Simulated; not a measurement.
Consider Ge3N4 (I-43d).

It takes space group I-43d (No. 220, cubic). Conventional cell: a = 6.865 Å, b = 6.865 Å, c = 6.865 Å, α = 90.00°, β = 90.00°, γ = 90.00°. Ge has 4 N at 1.86 Å nearest. Nearest to N lie 3 Ge at 1.86 Å. Farther neighbours and most contacts between anions are not listed.

```xyz
14
Lattice="-3.4326 3.4326 3.4326 3.4326 -3.4326 3.4326 3.4326 3.4326 -3.4326" Properties=species:S:1:pos:R:3 pbc="T T T"
Ge    2.5744    3.4326   -1.7163
Ge   -1.7163    2.5744    3.4326
Ge    0.8582    3.4326    1.7163
Ge    1.7163    0.8582    3.4326
Ge    3.4326   -1.7163    2.5744
Ge    3.4326    1.7163    0.8581
N     1.9058    1.9058    1.9058
N     0.1895   -0.1895    3.2431
N     1.5268    4.9594   -1.5268
N     3.2431    0.1895   -0.1895
N    -1.5268    1.5268    4.9594
N     0.1895    0.1895    0.1895
N     4.9594   -1.5268    1.5268
N    -0.1895    3.2431    0.1895
```

The cell and positions come from the Crystallography Open Database and are kept as given unless a step says otherwise. This is not the form that Ge3N4 usually takes at ambient conditions. PAW set soft_2, made with PBE.

Gaps computed with an electronic-structure code without a self-energy: PBEsol 1.59 eV, PBEsol+SOC 1.59 eV, HSE06 3.10 eV and PBE0 3.82 eV.

**Question.** Estimate the G0W0@PBEsol gap with 4×4×4 mesh, 743 empty bands, screening to 160 eV, default PAW files.

About 2.94 eV: on its mesh the run moves the gap from 1.59 eV by +1.35 eV. Among the scalar-relativistic levels given, HSE06 is nearest (+0.16 eV). Bands and cutoff are finite, so the gap is not at the basis limit. The miss can reach some tenths of an eV and take either sign; the mesh is an error of its own. The many-body steps are scalar-relativistic: spin-orbit coupling is not in them.

Wall times in the study that this comes from, which may hold more runs than are used here (Ge3N4, 14 atoms, cutoff 420 eV), all on 1 × NVIDIA H100 80GB HBM3 (shared by up to 6 runs) with 3 threads of AMD EPYC 7R13 (Zen 3), shared host:

| run | level | k-mesh | empty bands | screening cutoff | frequencies | wall time |
| --- | --- | --- | --- | --- | --- | --- |
| SCF and bands | PBEsol | 6×6×6 | – | – | – | 16 s |
| G0W0 | PBEsol | 4×4×4 | 743 | 160 eV | contour deformation | 87 s |
| SCF and bands | HSE06 | 4×4×4 | – | – | – | 50 s |
| SCF and bands | PBEsol, spin-orbit | 6×6×6 | – | – | – | 10 s |
| SCF and bands | PBE0 | 4×4×4 | – | – | – | 46 s |

[Paths, hosts, dates, memory and timing lines, banners, echoed tables and standing remarks are left out of the program output.]

[Logs are printed without paths, hosts, clocks, repeated set-up lines and the standing remarks that a program may print on its own settings, such as how far it seeks lower states.]

[Runs of the session that timed out or met a known fault of the program may be left out.]

[Cells called generated may have been cut or substituted from an entry of the Crystallography Open Database or the Materials Project.]

[Hosts, paths, dates, database ids (printed as entryN), source tags and the programs' standing remarks are cut or masked in the printed files.]
